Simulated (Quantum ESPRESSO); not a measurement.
# Calculated records

```json
{"subject": "SrFeO3: energy against a fixed spin moment", "lattice_ang": [[3.8288, 0.0, 0.0], [0.0, 3.8288, 0.0], [0.0, 0.0, 3.8288]], "atoms": [["Sr", 0.0, 0.0, 0.0], ["Fe", 0.5, 0.5, 0.5], ["O", 0.0, 0.5, 0.5], ["O", 0.5, 0.0, 0.5], ["O", 0.5, 0.5, 0.0]], "method": "PBE with U = 5.62 eV on Fe d (ortho-atomic projectors); plane waves with GBRV 1.5 PBE potentials, no spin-orbit coupling (and 1 further level or step)", "program": "Quantum ESPRESSO 7.5", "settings_of_one_run": "GBRV 1.5 PBE, cutoff 544.23 eV, 6×6×6 k-mesh, 33 bands, fermi-dirac occupations, smearing width 0.136 eV, collinear spin, SCF threshold 1.00e-8, Hubbard form dudarev, Hubbard projectors ortho-atomic, starting moments 0 4 0 0 0 μB", "cost": "12 runs, 11 min in all on 2 MPI ranks of AMD EPYC 7R43, shared host (the runs of this entry)", "notes": "The run is spin-polarised, with a total moment of 4.15 μB a cell (absolute 4.41). The cell holds one seeded atom, so opposed orders, which may lie lower, cannot form in it. The smearing term is large for its width, so states at the Fermi level are partly filled: at this level the cell is a metal or has a gap of a few widths at most.", "results": {"moment_of_the_free_run": "4.15 μB a cell", "energy_at_zero_total_moment_compensated": "2827 meV a cell over the lowest", "delta_e_delta_m2_from_the_lowest_point_to_4p48_and_to_3p92_mu_b": "328 and 1265 meV/μB²"}}
```

[Logs and program files are shortened in this print: banners, set-up blocks, solver, clock and traceback lines can be left out without a mark of their own.]

[Logs are printed without paths, hosts, clocks, repeated set-up lines and the standing remarks that a program may print on its own settings, such as how far it seeks lower states.]

[Hosts, paths, dates, database ids (printed as entryN), source tags and the programs' standing remarks are cut or masked in the printed files.]

[Where a cell is said to come from a database of computed structures, the database is the Materials Project.]
